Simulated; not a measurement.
# BiSe (Fm-3m): following an unstable mode, part 2 of 3

Aim: this structure of BiSe (Fm-3m) is to be tested for unstable modes, and one is followed downhill.

DFT PBEsol, scalar-relativistic, plane waves, PAW; PAW set soft_1.

So far, highest frequency on the path or at a solved wavevector (cm⁻¹): step 2 (the dispersion) 134. Also lowest frequency on the path (cm⁻¹): step 2 -43.6.

## Step 6: Relaxation from the frozen mode

Starting from the lowest point found, all atoms and the cell are let go, so that strain and other modes of the same symmetry can join in.

input.yaml

```yaml
crystal:
  lattice:
    - [0.0, -3.0302887857, -3.0302887857]
    - [0.0, 3.0302887857, -3.0302887857]
    - [6.0605775713, 0.0, 0.0]
  atoms:
    - { symbol: Bi, position: [0.5078457617, 0.5, 0.5] }
    - { symbol: Bi, position: [-0.0078457617, 0.0, 0.0] }
    - { symbol: Se, position: [0.4673315131, 0.5, 0.0] }
    - { symbol: Se, position: [0.0326684869, 0.0, 0.5] }
kpoints:
  mp_grid: { grid: [10, 10, 8] }
hamiltonian:
  xc: pbesol
  pseudopotentials: { kind: paw, paw: { folder: soft_1 }, xc_functional: pbe }
scf:
  occupations: { method: methfessel_paxton, width: 0.2 }
output:
  forces: true
  stress: true
  eigenvalues: true
relax:
  adjacent_minimum: "off"
  f_tol: 0.002
  max_steps: 120
  cell: { stress_tol: 0.03 }
```

Run with:

```sh
dft run input.yaml --threads 4 --pin off --max-ram 10240MiB --backend cpu --events-out ev --progress --plain --runs-dir out
```

Numbers of over 12 decimals in the logs are rounded to 6 here.

The log of the run:

```text
[...]
Crystal: 4 atoms, lattice volume = 111.304 Å³
Basis set: ecut = 420 eV, 2173 PW (Γ), exchange–correlation on 60×60×90 points (8 copies of the dense FFT grid, shifted against one another)
Bands: 38, of which v1, the nominal top of the filled ones, is band 31 counted from 1 (30 counted from 0)
Symmetry: 8 space group operations
[...]
k-points: 180 of 800
[...]
SCF iter   1: F=—  HF=-35338.407442 eV  |F-HF|=—  |Δ(HF+E_count)|=         —  Δρ=2.44e-2  dr2=9.28e-1  ethr=3.10e-3  ⟨swp⟩=7.8  Hψ=28478  notcnv=0
[...]
SCF iter   8: F=-35338.091579 eV  HF=-35338.091579 eV  |F-HF|=1.65e-8  |Δ(HF+E_count)|=   7.37e-7  S|Δr|=    0.00e0  Δρ=4.82e-6  dr2=3.43e-8  ethr=1.61e-10  ⟨swp⟩=6.9  Hψ=32526  notcnv=0
SCF 1 converged in 8 iterations: F = -35338.091579 eV  dr2 = 3.43e-8
[...]
relax step   1: F+E_penalty+E_count = -35338.09157937 eV  Δ(F+E_penalty+E_count) = +0.000e0 eV  max|allowed force component| = 6.080e-2 eV/Å  Δτ_max = 0.0000 Å  P = +0.125 GPa  Ω = 111.304 Å³  (8 SCF iters, dr2 threshold 1.00e-7 eV, accepted)
Crystal: 4 atoms, lattice volume = 111.455 Å³
Basis set: ecut = 420 eV, 2165 PW (Γ), exchange–correlation on 60×60×90 points (8 copies of the dense FFT grid, shifted against one another)
[...]
iter 1 solved again at ethr=2.61e-5 eV; its pass at ethr=3.10e-3 eV (dr2=1.62e-2 eV) is discarded
[...]
SCF iter   6: F=-35338.098587 eV  HF=-35338.098587 eV  |F-HF|=2.97e-8  |Δ(HF+E_count)|=   5.17e-7  S|Δr|=    0.00e0  Δρ=1.27e-5  dr2=1.94e-7  ethr=6.22e-10  ⟨swp⟩=6.0  Hψ=30687  notcnv=0
SCF 2 converged in 6 iterations: F = -35338.098587 eV  dr2 = 1.94e-7
relax step   2: F+E_penalty+E_count = -35338.09858680 eV  Δ(F+E_penalty+E_count) = -7.007e-3 eV  max|allowed force component| = 2.810e-2 eV/Å  Δτ_max = 0.0761 Å  P = -0.185 GPa  Ω = 111.455 Å³  energy of the carried Pulay correction = -1.176e-5 eV  (6 SCF iters, dr2 threshold 3.86e-7 eV, accepted)
Crystal: 4 atoms, lattice volume = 111.046 Å³
[...]
SCF iter   5: F=-35338.100258 eV  HF=-35338.100258 eV  |F-HF|=3.20e-8  |Δ(HF+E_count)|=   4.46e-7  S|Δr|=    0.00e0  Δρ=9.42e-6  dr2=1.27e-7  ethr=6.45e-10  ⟨swp⟩=4.2  Hψ=25131  notcnv=0
SCF 3 converged in 5 iterations: F = -35338.100258 eV  dr2 = 1.27e-7
relax step   3: F+E_penalty+E_count = -35338.10025783 eV  Δ(F+E_penalty+E_count) = -1.671e-3 eV  max|allowed force component| = 1.954e-2 eV/Å  Δτ_max = 0.0138 Å  P = +0.043 GPa  Ω = 111.046 Å³  energy of the carried Pulay correction = +2.018e-5 eV  (5 SCF iters, dr2 threshold 4.00e-7 eV, accepted)
[... from here on, the SCF cycles and remarks between the steps are left out ...]
relax step   4: F+E_penalty+E_count = -35338.10150027 eV  Δ(F+E_penalty+E_count) = -1.242e-3 eV  max|allowed force component| = 6.037e-3 eV/Å  Δτ_max = 0.0257 Å  P = +0.031 GPa  Ω = 111.086 Å³  energy of the carried Pulay correction = +1.708e-5 eV  (6 SCF iters, dr2 threshold 8.67e-8 eV, accepted)
relax step   5: F+E_penalty+E_count = -35338.10171600 eV  Δ(F+E_penalty+E_count) = -2.157e-4 eV  max|allowed force component| = 3.831e-3 eV/Å  Δτ_max = 0.0090 Å  P = +0.021 GPa  Ω = 111.098 Å³  energy of the carried Pulay correction = +1.608e-5 eV  (6 SCF iters, dr2 threshold 2.42e-8 eV, accepted)
relax step   6: F+E_penalty+E_count = -35338.10257408 eV  Δ(F+E_penalty+E_count) = -8.581e-4 eV  max|allowed force component| = 2.678e-3 eV/Å  Δτ_max = 0.0037 Å  P = -0.017 GPa  Ω = 111.123 Å³  energy of the carried Pulay correction = +1.417e-5 eV  (6 SCF iters, dr2 threshold 1.57e-8 eV, accepted)
relax step   7: F+E_penalty+E_count = -35338.10541927 eV  Δ(F+E_penalty+E_count) = -2.845e-3 eV  max|allowed force component| = 2.753e-3 eV/Å  Δτ_max = 0.0221 Å  P = -0.061 GPa  Ω = 111.115 Å³  energy of the carried Pulay correction = +1.476e-5 eV  (6 SCF iters, dr2 threshold 5.17e-8 eV, accepted)
relax step   8: F+E_penalty+E_count = -35338.10721990 eV  Δ(F+E_penalty+E_count) = -1.801e-3 eV  max|allowed force component| = 3.332e-2 eV/Å  Δτ_max = 0.0316 Å  P = -0.082 GPa  Ω = 110.949 Å³  energy of the carried Pulay correction = +2.778e-5 eV  (7 SCF iters, dr2 threshold 1.16e-7 eV, accepted)
relax step   9: F+E_penalty+E_count = -35338.11624771 eV  Δ(F+E_penalty+E_count) = -9.028e-3 eV  max|allowed force component| = 6.931e-2 eV/Å  Δτ_max = 0.0169 Å  P = -0.108 GPa  Ω = 110.400 Å³  energy of the carried Pulay correction = +7.086e-5 eV  (6 SCF iters, dr2 threshold 2.43e-7 eV, accepted)
relax step  10: F+E_penalty+E_count = -35338.12342700 eV  Δ(F+E_penalty+E_count) = -7.179e-3 eV  max|allowed force component| = 1.256e-1 eV/Å  Δτ_max = 0.0243 Å  P = -0.270 GPa  Ω = 109.593 Å³  energy of the carried Pulay correction = +1.345e-4 eV  (6 SCF iters, dr2 threshold 3.00e-7 eV, accepted)
relax step  11: F+E_penalty+E_count = -35338.10029487 eV  Δ(F+E_penalty+E_count) = +2.313e-2 eV  max|allowed force component| = 8.546e-2 eV/Å  Δτ_max = 0.0851 Å  P = -0.097 GPa  Ω = 107.557 Å³  energy of the carried Pulay correction = +2.973e-4 eV  (8 SCF iters, dr2 threshold 4.00e-7 eV, rejected (line search))
relax step  12: F+E_penalty+E_count = -35338.14245747 eV  Δ(F+E_penalty+E_count) = -1.903e-2 eV  max|allowed force component| = 9.326e-2 eV/Å  Δτ_max = 0.0927 Å  P = -0.068 GPa  Ω = 109.045 Å³  energy of the carried Pulay correction = +1.780e-4 eV  (11 SCF iters, accepted)
relax step  13: F+E_penalty+E_count = -35338.16228332 eV  Δ(F+E_penalty+E_count) = -1.983e-2 eV  max|allowed force component| = 6.162e-2 eV/Å  Δτ_max = 0.0961 Å  P = +0.001 GPa  Ω = 108.381 Å³  energy of the carried Pulay correction = +2.311e-4 eV  (7 SCF iters, dr2 threshold 4.00e-7 eV, accepted)
relax step  14: F+E_penalty+E_count = -35338.16733387 eV  Δ(F+E_penalty+E_count) = -5.051e-3 eV  max|allowed force component| = 3.358e-2 eV/Å  Δτ_max = 0.1426 Å  P = +0.201 GPa  Ω = 108.079 Å³  energy of the carried Pulay correction = +2.553e-4 eV  (7 SCF iters, dr2 threshold 3.80e-7 eV, accepted)
relax step  15: F+E_penalty+E_count = -35338.17033752 eV  Δ(F+E_penalty+E_count) = -3.004e-3 eV  max|allowed force component| = 1.334e-2 eV/Å  Δτ_max = 0.0639 Å  P = -0.234 GPa  Ω = 108.682 Å³  energy of the carried Pulay correction = +2.070e-4 eV  (7 SCF iters, dr2 threshold 4.00e-7 eV, accepted)
relax step  16: F+E_penalty+E_count = -35338.17124196 eV  Δ(F+E_penalty+E_count) = -9.044e-4 eV  max|allowed force component| = 1.781e-3 eV/Å  Δτ_max = 0.0157 Å  P = +0.035 GPa  Ω = 108.353 Å³  energy of the carried Pulay correction = +2.334e-4 eV  (5 SCF iters, dr2 threshold 4.00e-7 eV, accepted)
relax step  17: F+E_penalty+E_count = -35338.17125532 eV  Δ(F+E_penalty+E_count) = -1.336e-5 eV  max|allowed force component| = 1.943e-4 eV/Å  Δτ_max = 0.0022 Å  P = +0.002 GPa  Ω = 108.393 Å³  energy of the carried Pulay correction = +2.301e-4 eV  (5 SCF iters, dr2 threshold 7.31e-9 eV, accepted)
relax step  18: F+E_penalty+E_count = -35338.17184941 eV  Δ(F+E_penalty+E_count) = -5.941e-4 eV  max|allowed force component| = 1.966e-4 eV/Å  Δτ_max = 0.0000 Å  P = +0.014 GPa  Ω = 108.393 Å³  stress off target by 4.46e-2 GPa  SCF on the basis re-selected at this cell (its energy is not comparable with the rows above)  (8 SCF iters)
relax step  19: F+E_penalty+E_count = -35338.17185945 eV  Δ(F+E_penalty+E_count) = -1.004e-5 eV  max|allowed force component| = 1.311e-5 eV/Å  Δτ_max = 0.0001 Å  P = -0.001 GPa  Ω = 108.397 Å³  energy of the carried Pulay correction = -3.016e-7 eV  (5 SCF iters, dr2 threshold 4.97e-9 eV, accepted)
[...]
SCF iter   1: F=—  HF=-35338.171854 eV  |F-HF|=—  |Δ(HF+E_count)|=         —  Δρ=9.78e-7  dr2=7.31e-10  ethr=8.25e-8  ⟨swp⟩=3.0  Hψ=48356  notcnv=0
eigensolver tolerance schedule: the retry pair's looser diagonalisation over-reported the residual by 69950.94 of it (diagonalisation noise at an unbounded share of the residual, at the tolerance the schedule requests for it); recorded, not acted on — ethr = c·dr2/N_el stays at c = 1.0e-1
SCF iter   2: F=—  HF=-35338.171860 eV  |F-HF|=—  |Δ(HF+E_count)|=   6.08e-6  S|Δr|=    0.00e0  Δρ=6.24e-7  dr2=3.49e-10  ethr=1.18e-12  ⟨swp⟩=3.1  Hψ=17306  notcnv=0
[...]
SCF iter   5: F=-35338.171860 eV  HF=-35338.171860 eV  |F-HF|=0.00e0  |Δ(HF+E_count)|=  7.28e-12  S|Δr|=    0.00e0  Δρ=6.50e-8  dr2=2.95e-12  ethr=1.00e-12  ⟨swp⟩=5.5  Hψ=27511  notcnv=0
SCF 20 converged in 5 iterations: F = -35338.171860 eV  dr2 = 2.95e-12
relax step  20: F+E_penalty+E_count = -35338.17185969 eV  Δ(F+E_penalty+E_count) = -2.335e-7 eV  max|allowed force component| = 1.176e-5 eV/Å  Δτ_max = 0.0000 Å  P = -0.001 GPa  Ω = 108.397 Å³  stress off target by 2.16e-3 GPa  SCF on the basis re-selected at this cell (its energy is not comparable with the rows above)  (5 SCF iters)
[...]
SCF converged after 5 iterations
[...]
Free energy (F): -35338.171860 eV
[...]
Internal energy: -35338.169053 eV  (E = F + TS)
E sigma→0 (E₀):  -35338.171158 eV
Entropy (-TS):   -0.002806 eV (-0.702 meV/atom)
Fermi energy:    10.754859 eV
Step filling:    the computed levels leave a gap of 0.0049 eV = 0.0 smearing widths at the electron count; against every level under it full and every level over it empty, smearing changes F+E_penalty+E_count by -1.347 meV and its σ→0 estimate by -0.645 meV
[...]
--- Forces (eV/Å), atoms counted from 1 ---
  atom   1  Bi     0.00000000     0.00001176     0.00001176
  atom   2  Bi    -0.00000000    -0.00001176    -0.00001176
  atom   3  Se     0.00000000     0.00000928     0.00000928
  atom   4  Se    -0.00000000    -0.00000928    -0.00000928
  max |Σ_I F_I| component: 1.69e-21 eV/Å
--- Stress (GPa, compression-positive) ---
       -0.002159       0.000000       0.000000
        0.000000      -0.000183      -0.001539
        0.000000      -0.001539      -0.000183
  P = ⅓ Tr σ = -0.0008 GPa (-0.008 kbar)
--- Band table (eV; the first three rows and the last of 180) ---
  k-point 0: bands = [... 27 lower, 7.5026, 7.6860, 8.9950, 13.2964, 13.7062, 13.7501, 14.1091, 14.6110, ... 3 higher]
  k-point 1: bands = [... 27 lower, 7.7306, 7.7428, 8.9410, 12.5852, 13.6951, 13.8026, 14.0074, 14.6744, ... 3 higher]
  k-point 2: bands = [... 27 lower, 7.8600, 8.3370, 8.7880, 11.2507, 13.6996, 13.7971, 13.9807, 14.0268, ... 3 higher]
  k-point 179: bands = [... 27 lower, 5.1685, 8.8276, 8.8276, 10.7521, 10.7521, 13.1356, 13.1356, 14.5781, ... 3 higher]
--- Relaxed structure (18 steps of the walk, 17 accepted, 2 SCFs on fresh bases) ---
  F+E_penalty+E_count = -35338.17185969 eV   max|allowed force component| = 1.176e-5 eV/Å   (the final SCF, on the basis selected at the relaxed cell)
  cell:  # Å, volume = 108.3973 Å³
    - [0, -2.659155, -2.659155]
    - [0, 3.377015, -3.377015]
    - [6.035480, 0, 0]
  atoms:
    - { symbol: Bi, position: [0.500002, 0.500000, 0.5] }
    - { symbol: Bi, position: [-2.0362427908422282e-6, 5.724883932255002e-19, 0] }
    - { symbol: Se, position: [0.500002, 0.5, 0] }
    - { symbol: Se, position: [-1.8089136975677054e-6, -1.1449767864510005e-18, 0.5] }
```

Elapsed: 3.4 min, on 4 threads of Arm Neoverse V2, shared host; peak memory 0.84 GiB; 13 min of CPU time.

The steps of the relaxation:

| step | energy less that of the first step (eV) | largest force component (eV/Å) | pressure (GPa) | volume (Å³) |
| --- | --- | --- | --- | --- |
| 1 | 0.0000 | 0.0608 | 0.13 | 111.30 |
| 2 | -0.0070 | 0.0281 | -0.18 | 111.46 |
| 3 | -0.0087 | 0.0195 | 0.04 | 111.05 |
| 4 | -0.0099 | 0.0060 | 0.03 | 111.09 |
| 5 | -0.0101 | 0.0038 | 0.02 | 111.10 |
| 6 | -0.0110 | 0.0027 | -0.02 | 111.12 |
| 7 | -0.0138 | 0.0028 | -0.06 | 111.12 |
| 8 | -0.0156 | 0.0333 | -0.08 | 110.95 |
| 9 | -0.0247 | 0.0693 | -0.11 | 110.40 |
| 10 | -0.0318 | 0.1256 | -0.27 | 109.59 |
| 11 | -0.0087 | 0.0855 | -0.10 | 107.56 |
| 12 | -0.0509 | 0.0933 | -0.07 | 109.05 |
| 13 | -0.0707 | 0.0616 | 0.00 | 108.38 |
| 14 | -0.0758 | 0.0336 | 0.20 | 108.08 |
| 15 | -0.0788 | 0.0133 | -0.23 | 108.68 |
| 16 | -0.0797 | 0.0018 | 0.04 | 108.35 |
| 17 | -0.0797 | 0.0002 | 0.00 | 108.39 |
| 18* | -0.0803 | 0.0002 | 0.01 | 108.39 |
| 19 | -0.0803 | 0.0000 | 0.00 | 108.40 |
| 20* | -0.0803 | 0.0000 | 0.00 | 108.40 |

Relaxation steps marked * repeat the geometry before them on a plane-wave basis chosen anew for their cell, so energy and pressure can jump there. Relaxation step 11 was tried and not accepted.

The run keeps the 8 symmetry operations that it works with, so distortions that break them were not tested.

| cell as run | before | after | change |
| --- | --- | --- | --- |
| a (Å) | 4.285 | 3.761 | -12.2 % |
| b (Å) | 4.285 | 4.776 | +11.4 % |
| c (Å) | 6.061 | 6.035 | -0.4 % |
| volume (Å³/atom) | 27.83 | 27.10 | -2.6 % |

The atoms that moved most (Å, as changes of fractional coordinates times the final cell):

| atom | dx | dy | dz | length |
| --- | --- | --- | --- | --- |
| Se3 | 0.000 | -0.087 | -0.087 | 0.123 |
| Se4 | 0.000 | 0.087 | 0.087 | 0.123 |
| Bi1 | 0.000 | 0.021 | 0.021 | 0.029 |
| Bi2 | 0.000 | -0.021 | -0.021 | 0.029 |

The relaxed structure:

```cif
data_structure
_symmetry_space_group_name_H-M 'P 1'
_symmetry_Int_Tables_number 1
_cell_length_a 3.7606
_cell_length_b 4.7758
_cell_length_c 6.0355
_cell_angle_alpha 90.000
_cell_angle_beta 90.000
_cell_angle_gamma 90.000
_cell_volume 108.40
loop_
_atom_site_label
_atom_site_type_symbol
_atom_site_fract_x
_atom_site_fract_y
_atom_site_fract_z
_atom_site_occupancy
Bi1 Bi 0.50000 0.50000 0.50000 1
Bi2 Bi 0.00000 0.00000 0.00000 1
Se3 Se 0.50000 0.50000 0.00000 1
Se4 Se 0.00000 0.00000 0.50000 1
```

This step gave:

```yaml
pressure: -8.42e-4 GPa
volume_per_atom: 27.10 Å³
```

The distorted start has space group Pmmn; the relaxation ends in Immm.

## Step 7: The new phase in its own primitive cell

The relaxed structure is symmetrised, reduced to its primitive cell and relaxed tightly, as its phonons need.

System of this step: BiSe (Immm). Symmetry: Immm, No. 71, orthorhombic system. Conventional cell: a = 3.761 Å, b = 4.776 Å, c = 6.035 Å, α = 90.00°, β = 90.00°, γ = 90.00°. Nearest to Bi lie 6 Se at 3.02 to 3.04 Å. Nearest to Se lie 6 Bi at 3.02 to 3.04 Å. Farther neighbours and most contacts between anions are not listed.

input.yaml, the sections that differ from step 6:

```yaml
crystal:
  lattice:
    - [-1.8803065763, 2.3879105409, 3.017740189]
    - [1.8803065763, -2.3879105409, 3.017740189]
    - [1.8803065763, 2.3879105409, -3.017740189]
  atoms:
    - { symbol: Bi, position: [0.0, 0.0, 0.0] }
    - { symbol: Se, position: [0.5, 0.5, 0.0] }
kpoints:
  mp_grid: { grid: [14, 14, 14] }
relax:
  adjacent_minimum: "off"
  f_tol: 0.001
  max_steps: 60
  cell: { stress_tol: 0.01 }
# hamiltonian, scf, output: as in step 6
```

The log of the run:

```text
[...]
Crystal: 2 atoms, lattice volume = 54.199 Å³
Basis set: ecut = 420 eV, 1039 PW (Γ), exchange–correlation on 60×60×60 points (8 copies of the dense FFT grid, shifted against one another)
Bands: 20, of which v1, the nominal top of the filled ones, is band 16 counted from 1 (15 counted from 0)
Symmetry: 8 space group operations
[...]
k-points: 428 of 2744
[...]
k-point 427: bands = [... 12 lower, 4.2502, 5.1135, 7.6863, 13.7501, 14.7532, 15.2771, 15.3652, 21.4358]
--- Relaxed structure (4 steps of the walk, 4 accepted, 1 SCFs on fresh bases) ---
[...]
cell:  # Å, volume = 54.1820 Å³
    - [-1.881070, 2.388972, 3.014246]
    - [1.881070, -2.388972, 3.014246]
    - [1.881070, 2.388972, -3.014246]
  atoms:
    - { symbol: Bi, position: [0, 0, 0.0] }
    - { symbol: Se, position: [0.5, 0.5, 0.0] }
[key lines of the parts left out:]
SCF converged after 6 iterations
Free energy (F): -17669.087155 eV
Fermi energy:    10.787161 eV
P = ⅓ Tr σ = -0.0006 GPa (-0.006 kbar)
```

The job ended after 26 s (4 threads; peak memory 0.68 GiB).

Relaxation path:

| step | energy less that of the first step (eV) | largest force component (eV/Å) | pressure (GPa) | volume (Å³) |
| --- | --- | --- | --- | --- |
| 1 | 0.0000 | 0.0000 | -0.02 | 54.20 |
| 2 | 0.0000 | 0.0000 | 0.02 | 54.17 |
| 3 | 0.0000 | 0.0000 | -0.01 | 54.19 |
| 4 | 0.0000 | 0.0000 | 0.00 | 54.18 |
| 5* | 0.0000 | 0.0000 | 0.00 | 54.18 |

Relaxation steps marked * repeat the geometry before them on a plane-wave basis chosen anew for their cell, so energy and pressure can jump there.

The run keeps the 8 symmetry operations that it works with, so distortions that break them were not tested.

| conventional cell, symmetrised | before | after | change |
| --- | --- | --- | --- |
| a (Å) | 3.761 | 3.762 | +0.0 % |
| b (Å) | 4.776 | 4.778 | +0.0 % |
| c (Å) | 6.035 | 6.028 | -0.1 % |
| volume (Å³/atom) | 27.10 | 27.09 | -0.0 % |

The relaxed structure:

```
Bi Se
1.0
    -1.88107    2.38897    3.01425
     1.88107   -2.38897    3.01425
     1.88107    2.38897   -3.01425
Bi Se
1 1
Cartesian
  0.0000 0.0000 0.0000
  0.0000 0.0000 3.0142
```

This step gave:

```
pressure        : -5.74e-4 GPa
volume per atom : 27.09 Å³
```

The forces vanish by symmetry and the pressure is -0.001 GPa, within the tolerances set. The cell now holds 27.09 Å³/atom.

(Continued in part 3 of 3.)

[Logs are printed without paths, hosts, clocks, repeated set-up lines and the standing remarks that a program may print on its own settings, such as how far it seeks lower states.]

[Hosts, paths, dates, database ids (printed as entryN), source tags and the programs' standing remarks are cut or masked in the printed files.]
